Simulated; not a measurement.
# Bands by layer and vacuum level of trilayer T-SnSe2, part 2 of 4

Wanted: the bands by layer, the work function or ionisation potential, and valence spectra of trilayer T-SnSe2. Spin–orbit coupling is left out of the bands unless a step names it.

DFT, PBEsol, plane-wave PAW, default files, scalar-relativistic.

So far, gap on the k-mesh (eV): step 2 (relaxation) 0.596.

### 3. Layer-resolved bands, DOS and potential

The main run: bands along the zone's path, each state's share in the top and middle regions, the DOS and the planar potential.

Input file input.yaml:

```yaml
crystal:
  lattice:
    - [3.8110000001, 0.0, 0.0]
    - [-1.9055000001, 3.3004228139, 0.0]
    - [0.0, 0.0, 30.327728]
  atoms:
    - { symbol: Se, position: [0.3333333333, 0.6666666667, 0.7400538887] }
    - { symbol: Sn, position: [0.0, 0.0, 0.6880900811] }
    - { symbol: Se, position: [0.6666666667, 0.3333333333, 0.635964668] }
    - { symbol: Se, position: [0.3333333333, 0.6666666667, 0.5519914999] }
    - { symbol: Sn, position: [0.0, 0.0, 0.5] }
    - { symbol: Se, position: [0.6666666667, 0.3333333333, 0.4480085001] }
    - { symbol: Se, position: [0.3333333333, 0.6666666667, 0.364035332] }
    - { symbol: Sn, position: [0.0, 0.0, 0.3119099189] }
    - { symbol: Se, position: [0.6666666667, 0.3333333333, 0.2599461113] }
kpoints:
  mp_grid: { grid: [12, 12, 1] }
scf:
  occupations: { method: fermi_dirac, width: 0.02 }
  n_extra_bands: 13
hamiltonian:
  xc: pbesol
  pseudopotentials: { kind: paw }
output:
  forces: true
  write_potential: true
  volumetric_format: []
  dos:
    projected: true
    de: 0.05
    e_range: [-30, 12]
    method: { smearing: { sigma: 0.12, scheme: gaussian } }
  eigenstates:
    kpoints:
      - [0.33333333, 0.33333333, 0.0]
      - [0.31666667, 0.31666667, 0.0]
      - [0.3, 0.3, 0.0]
      - [0.28333333, 0.28333333, 0.0]
      - [0.26666667, 0.26666667, 0.0]
      - [0.25, 0.25, 0.0]
      # [... 40 more points ...]
      - [0.36666667, 0.26666667, 0.0]
      - [0.35, 0.3, 0.0]
    e_range: [-8.0, 6.0]
    unfold:
      supercell_matrix: [[1, 0, 0], [0, 1, 0], [0, 0, 1]]
      layers:
        axis: 3
        edges: [0.128054, 0.337972, 0.421973, 0.578027, 0.662027, 0.871946]
```

On the command line:

```
$ dft run input.yaml --threads 4 --pin off --max-ram 11264MiB --backend cpu --events-out ev --progress --plain --runs-dir out
```

Numbers of over 12 decimals in the logs are rounded to 6 here.

What it wrote:

```text
[...]
Crystal: 9 atoms, lattice volume = 381.459 Å³
Basis set: ecut = 420 eV, 7481 PW (Γ), exchange–correlation on 54×54×432 points (8 copies of the dense FFT grid, shifted against one another)
Bands: 82, of which v1, the nominal top of the filled ones, is band 69 counted from 1 (68 counted from 0)
Symmetry: 12 space group operations
[...]
k-points: 19 of 144
[...]
SCF iter   1: F=—  HF=-50397.551656 eV  |F-HF|=—  |Δ(HF+E_count)|=         —  Δρ=1.85e-3  dr2=2.17e-2  ethr=1.77e-3  ⟨swp⟩=7.5  Hψ=6159  notcnv=0  defer=7
[...]
SCF iter   9: F=-50397.541289 eV  HF=-50397.541289 eV  |F-HF|=1.23e-8  |Δ(HF+E_count)|=   1.27e-7  Δρ=1.08e-6  dr2=3.57e-9  ethr=4.24e-11  ⟨swp⟩=9.1  Hψ=9910  notcnv=0
SCF 1 converged in 9 iterations: F = -50397.541289 eV  dr2 = 3.57e-9
[...]
NSCF: frozen V_eff on 48 k-points
[...]
SCF converged after 9 iterations
an eigenvalue changed by more than its tolerance at an iteration that met the thresholds in force, so the SCF went on 1 time: the last check found none over its tolerance
Free energy (F): -50397.541289 eV
[...]
Internal energy: -50397.541289 eV  (E = F + TS)
E sigma→0 (E₀):  -50397.541289 eV
Entropy (-TS):   -0.000000 eV (-0.000 meV/atom)
Fermi energy:    3.007079 eV
[...]
--- Forces (eV/Å), atoms counted from 1 ---
  atom   1  Se     0.00000000     0.00000000     0.08123154
  atom   2  Sn     0.00000000    -0.00000000     0.08411320
  atom   3  Se    -0.00000000    -0.00000000     0.01477321
  atom   4  Se     0.00000000     0.00000000     0.02076891
  atom   5  Sn     0.00000000     0.00000000     0.00000000
  atom   6  Se    -0.00000000    -0.00000000    -0.02076891
  atom   7  Se     0.00000000     0.00000000    -0.01477321
  atom   8  Sn    -0.00000000     0.00000000    -0.08411320
  atom   9  Se    -0.00000000    -0.00000000    -0.08123154
  max |Σ_I F_I| component: 1.56e-17 eV/Å
--- Band table (eV; the first three rows and the last of 19) ---
  k-point 0: bands = [... 65 lower, 2.3317, 2.3317, 2.4225, 2.4225, 3.6776, 4.3936, 5.0171, 5.4309, ... 9 higher]
  k-point 1: bands = [... 65 lower, 2.1827, 2.3953, 2.5085, 2.5692, 4.2758, 4.6681, 4.9815, 5.8367, ... 9 higher]
  k-point 2: bands = [... 65 lower, 2.1196, 2.3947, 2.5645, 2.6718, 4.3427, 4.6975, 4.9981, 6.1645, ... 9 higher]
  k-point 18: bands = [... 65 lower, 1.5534, 1.5534, 2.2726, 2.2726, 3.4899, 4.2220, 4.9454, 7.1221, ... 9 higher]
```

Run time: 54 s. Hardware: 4 threads of Intel Xeon at 2.50GHz (Skylake/Cascade Lake), shared host; peak memory 1.5 GiB.

The column dr2 measures how far the density is from self-consistency, as an energy; F and HF (Harris–Foulkes) agree once it is small.

Numbers from this step:

```
free energy                                                         : -50397.5413 eV
Fermi energy                                                        : 3.007 eV
gap on the k-mesh                                                   : 0.5101 eV
zero of energy                                                      : valence-band maximum
share of occupied states in no projected shell                      : 0.0047 of the occupied states in the window
ionisation potential, upper face                                    : 5.702 eV
upper vacuum level less the lowest empty level (Kohn–Sham affinity) : 5.225 eV
ionisation potential, lower face                                    : 5.702 eV
gap on the path                                                     : 0.477 eV
```

A(k,E), total over k along the path and E. Zero: valence-band maximum.

Values in eV⁻¹, 12 rows by 16 columns, each cell a mean:
```
 3.3  3.1  3.9  4.9  4.2  3.9  3.3  3.6  5.1  4.0  2.8  3.1  3.0  3.7  4.2  3.4
 0.3  0.5  0.5  0.8  2.9  3.7  2.4  3.1  3.1  2.3  2.5  2.7  2.7  2.0  0.3  0.2
 0.8  0.4  0.2  0.2  0.8  1.6  3.9  2.8  1.0  0.4  0.1  0.1  0.1  0.1  0.1  0.7
 1.0  2.1  2.7  2.7  2.1  2.0  1.5  1.9  1.8  2.1  1.9  0.9  0.7  1.5  2.1  1.1
 0.9  0.6  0.2  0.3  0.7  0.5  0.8  0.4  0.6  0.6  1.2  2.0  2.2  1.3  0.6  0.9
 2.3  2.7  2.9  2.9  4.4  6.6 10.9  8.3  4.7  4.4  4.2  3.6  3.7  3.1  2.6  2.3
 2.9  2.2  3.0  4.5  3.9  5.4  2.1  4.4  6.2  4.0  2.4  2.3  2.0  2.7  2.8  3.0
 0.7  2.6  2.8  2.9  4.2  1.4  0.8  1.0  2.5  3.0  3.9  4.3  4.6  3.6  2.1  0.5
 5.7  4.6  3.9  3.4  0.7  0.1  0.1  0.1  0.3  1.9  1.9  1.2  1.0  2.0  3.9  5.7
 2.2  2.1  1.6  0.1  0.1  0.1  0.1  0.1  0.1  0.2  1.4  2.3  2.2  2.5  2.4  2.4
 0.1  0.1  0.1  0.8  2.0  2.0  1.8  1.8  2.0  1.6  0.3  0.1  0.3  0.2  0.1  0.1
 1.0  2.4  2.7  1.8  0.7  0.9  0.8  0.9  0.8  1.1  2.5  2.3  1.9  1.9  1.6  0.9
```
Columns: k along the path (Å⁻¹) from 0 to 2.60; rows upwards: E (eV) from -7.45 to 5.22.

A(k,E), top over k along the path and E. Zero: valence-band maximum.

Ten even steps from '0' (0.01 eV⁻¹) to '9' (2.27 eV⁻¹), each cell a mean:
```
444444434510000387444443335444
322334674378888631100111234323
000000014521221223333322320000
000000000132013210000011000000
000000000002330000000000000000
111112344432223321000000000011
122222100012211112321000002211
011000000000110000122222331110
000000000000000000001123100000
111112221246864433321111000111
122222135679997323344445543221
322223553374236752222321233223
222234223620002455532111111222
001221136110001122234555431000
012223341000000012122222343420
654443310000000001210000013356
544332000000000000022110111455
111000000000000000001222222111
000000000111111100000000000000
000000023322222333100000000000
000014421111111111342000000000
124430000000000000002444444321
```
Columns: k along the path (Å⁻¹) from 0 to 2.60; rows upwards: E (eV) from -7.45 to 5.22.

A(k,E), middle over k along the path and E. Zero: valence-band maximum.

Ten even steps from '0' (0.01 eV⁻¹) to '9' (4.26 eV⁻¹), each cell a mean:
```
000113213300000333333322112100
222222331254345332100011233322
000000013312321221122222210000
000000000131013210000011000000
000000000002330000000000000000
111111123321112211000000000011
000012100001001110111000001000
111100000000100000111222221111
000000000000000000000111000000
221123322334543333221111000122
011110012458985332233222321110
000001333343135421011211122000
221122122330002343211011111222
001112123210001213223323221000
011122122000000021121122221211
344321320000000001110000023233
322233000000000000111110011333
222200000000000000011100001222
000000000111111100000011110000
000000011000000011000000000000
000002221111111111221000000000
012330000000000000002321111000
```
Columns: k along the path (Å⁻¹) from 0 to 2.60; rows upwards: E (eV) from -7.45 to 5.22.

Peaks of A(k,E) at the labelled points: for each region the eleven nearest the zero at most, each over 6 % of that point's highest, and the highest may be left out; weight and spread sum the levels within three half widths or 0.3 eV, so near peaks share levels. Peaks of the spectral function, the first 40 of 99 rows:

```
point  weight on  E (eV)  A (1/eV)  weight near the peak  rms spread of levels (eV)
    K      total   -4.21      14.3                     3                      0.051
    K      total   -4.11     9.299                     3                      0.051
    K      total   -3.79     17.43                     3                      0.019
    K      total   -3.47     6.823                     2                      0.147
    K      total   -2.01     12.65                     2                          0
    K      total   -1.21     12.68                     2                          0
    K      total   -0.49     12.69                     2                          0
    K      total    0.73      6.43                     1                          0
    K      total    1.47     6.391                     1                          0
    K      total    2.19     6.424                     1                          0
    K      total    4.37     12.69                     2                          0
    K        top   -4.61     1.443                 0.213                          0
    K        top   -4.21     3.962                 0.704                      0.039
    K        top   -3.79     4.316                 0.757                      0.019
    K        top   -3.47     1.229                 0.449                      0.143
    K        top   -2.01     2.394                 0.378                          0
    K        top   -1.21     3.568                 0.565                          0
    K        top   -0.49     1.973                 0.309                          0
    K        top    0.73     0.938                 0.145                          0
    K        top    1.47     1.906                   0.3                          0
    K        top    2.19     1.178                 0.183                          0
    K        top    4.37     2.694                 0.424                          0
    K     middle   -4.61     6.627                 1.031                          0
    K     middle   -4.11      3.65                 0.601                      0.035
    K     middle   -3.79     4.817                 0.736                      0.004
    K     middle   -3.47     2.655                 0.413                      0.041
    K     middle   -2.01     4.571                 0.725                          0
    K     middle   -1.21     0.811                 0.121                          0
    K     middle   -0.49     5.035                 0.797                          0
    K     middle    0.73     2.718                 0.425                          0
    K     middle    2.19      2.68                  0.42                          0
    K     middle    4.37     4.423                 0.699                          0
    K     middle    5.13     0.893                 0.134                          0
    Γ      total   -2.37     6.249                     1                          0
    Γ      total   -1.47     6.812                     1                          0
    Γ      total   -1.03     15.89                     6                      0.099
    Γ      total   -0.93     16.84                     6                      0.099
    Γ      total   -0.79     16.29                     8                      0.161
    Γ      total   -0.59     16.15                     9                      0.166
    Γ      total   -0.43     19.96                     7                      0.102
```

The DOS has structure finer than the step of the table below, so its rows give means over 1 eV, whole bins alone (the curve runs from -23.3 to 4.93 eV). Peaks (eV: height): total -21.4: 111, -12.0: 13.5; Se 4p -2.9: 5.69, -1.2: 9.15, -0.6: 9.78, 1.5: 3.31; Se 4s -12.0: 12.0; Sn 5p -12.5: 1.31, -2.9: 1.78, 4.1: 4.51; Sn 5s -7.4: 3.65, -6.6: 1.87, 1.5: 1.74, 1.9: 1.52.

Table of DOS by E, zero at the valence-band maximum; means over each step; values in states/eV/cell:

```
E (eV)   total    Se 4p    Se 4s    Sn 5p    Sn 5s    Sn 4d
   -22    2.01  0.00691  0.00757   6.3e-4   9.2e-5     1.99
   -21    28.0   0.0610   0.0408  0.00629   6.6e-4     27.9
   -20       0        0        0        0        0        0
   -19       0        0        0        0        0        0
   -18       0        0        0        0        0        0
   -17       0        0        0        0        0        0
   -16       0        0        0        0        0        0
   -15  1.4e-4        0   1.0e-4        0   4.0e-5        0
   -14    1.28   0.0543    0.835    0.111    0.274   4.4e-4
   -13    3.94    0.117     2.84    0.660    0.310  0.00631
   -12    6.79   0.0736     5.83    0.724    0.107   0.0456
   -11       0        0   7.7e-5   6.1e-6        0        0
   -10       0        0        0        0        0        0
    -9       0        0        0        0        0        0
    -8   0.658    0.239   0.0260   5.2e-4    0.389   5.3e-4
    -7    3.99     1.41    0.473  0.00511     2.08  0.00303
    -6    1.32    0.466    0.332  0.00154    0.515   7.8e-4
    -5    2.18     1.39   0.0776    0.674   0.0168  0.00197
    -4    4.61     3.07    0.158     1.28   0.0475  0.00606
    -3    6.28     4.52    0.176     1.44   0.0788  0.00672
    -2    6.02     4.87    0.135    0.873   0.0633   0.0118
    -1    8.24     7.51   0.0910    0.430   0.0762   0.0273
     0    2.77     2.61   0.0264   0.0471   0.0338  0.00947
     1    2.99     1.80   0.0353    0.105    0.914  0.00203
     2    2.93     1.74   0.0328    0.136    0.920  0.00115
     3   0.449   0.0635   0.0649    0.277  0.00469        0
     4    5.23     1.20    0.379     2.96   0.0274   4.2e-4
```

Simulated valence spectra by photon energy, shown to 13 eV, since a deeper line would dwarf them at some energies; the 100 % can be that line's tail at the edge; this run's widths, added to any smearing of the DOS itself: Gaussian 0.35 eV, Lorentzian 0.2 eV. The intensity by binding energy, zero at the valence-band maximum; values in % of the maximum within 13 eV:

```
binding energy (eV)  21.2 eV  60 eV  1486.7 eV  5950 eV
               -1.0     2.07   1.60       1.49    0.731
               -0.5     4.63   2.75       3.20     1.56
                0.0     26.9   12.1       18.1     8.70
                0.5     91.3   42.3       59.6     28.4
                1.0     97.6   48.5       62.0     29.8
                1.5     79.9   39.1       51.8     25.7
                2.0     68.8   32.8       46.0     23.6
                2.5     65.2   30.1       45.4     24.3
                3.0     63.9   29.5       45.3     24.7
                3.5     53.3   24.3       39.1     21.7
                4.0     41.2   19.6       30.8     17.4
                4.5     37.4   18.0       28.1     15.9
                5.0     19.9   9.58       15.8     9.26
                5.5     6.59   5.60       7.62     5.67
                6.0     7.69   10.4       12.8     11.1
                6.5     13.3   16.8       23.7     21.4
                7.0     15.4   18.9       27.2     25.0
                7.5     16.5   18.6       27.7     25.6
                8.0     2.40   4.18       4.17     3.66
                8.5    0.809   2.85       1.61     1.27
                9.0    0.506   2.81       1.26    0.942
                9.5    0.371   3.00       1.24    0.928
               10.0    0.292   3.39       1.42     1.11
               10.5    0.240   4.10       1.94     1.62
               11.0        -   5.86       3.48     3.15
               11.5        -   18.4       15.3     14.9
               12.0        -   96.7       94.3     94.1
               12.5        -   63.0       73.3     73.8
```

Maxima picked by a test of local sharpness, so broad peaks and shoulders can be missing; peaks within 0.45 eV of a curve's cut are left out. Valence peaks, by row:

```
photon energy (eV)  binding energy (eV)  height (% of the maximum within 13 eV)  main shell  its share (%)
              21.2                7.346                                   19.37       Se 4p          99.02
              21.2                2.796                                    67.7       Se 4p          91.55
              21.2               0.6958                                     100       Se 4p          98.82
                60                21.35                                   14989       Sn 4d          99.99
                60                12.05                                     100       Se 4s          73.47
                60                7.296                                   22.42       Sn 5s          42.63
                60                2.796                                   31.25       Se 4p          71.42
                60                1.046                                   48.64       Se 4p             76
                60               0.7958                                   48.31       Se 4p          75.59
              1487                21.35                                    1929       Sn 4d           99.9
              1487                 12.1                                     100       Se 4s          91.54
              1487                7.346                                    32.7       Sn 5s          49.67
              1487                2.796                                   47.58       Se 4p          80.14
              1487               0.6958                                   64.38       Se 4p          93.69
              5950                21.35                                   457.3       Sn 4d          99.68
              5950                 12.1                                     100       Se 4s          94.65
              5950                7.346                                    30.2       Sn 5s          67.22
              5950                2.796                                   25.72       Se 4p          68.23
              5950               0.6958                                    30.7       Se 4p          90.18
```

The planar mean, electrostatic potential oscillates, so the rows of the table below give means over windows of 2.88 Å about each position, cut where the curve ends. Its maxima inside the range that stand out by 2 % of the span (Å: eV): 9.4: -1.07, 12.4: 3.83, 15.2: -1.06, 18.0: 3.83, 20.9: -1.07. Its minima: 8.7: -4.37, 10.2: -4.39, 14.3: -4.44, 16.0: -4.44, 20.1: -4.39, 21.6: -4.37.

From the valence-band maximum. The planar mean, electrostatic potential by z; means over each step:

```
z (Å)  planar mean, electrostatic potential (eV)
 1.44                                       5.70
 4.32                                       5.69
 7.20                                      0.992
10.08                                      -2.84
12.96                                     -0.310
15.84                                      -2.81
18.72                                     -0.359
21.60                                      -2.67
24.48                                       4.87
27.36                                       5.70
```

(Continued in part 3 of 4.)

[Logs are printed without paths, hosts, clocks, repeated set-up lines and the standing remarks that a program may print on its own settings, such as how far it seeks lower states.]

[Hosts, paths, dates, database ids (printed as entryN), source tags and the programs' standing remarks are cut or masked in the printed files.]

[Maps of the electrostatic potential energy from the program leave out the sawtooth potential of an applied field or a dipole correction, so their vacuum need not be flat; work functions include it.]
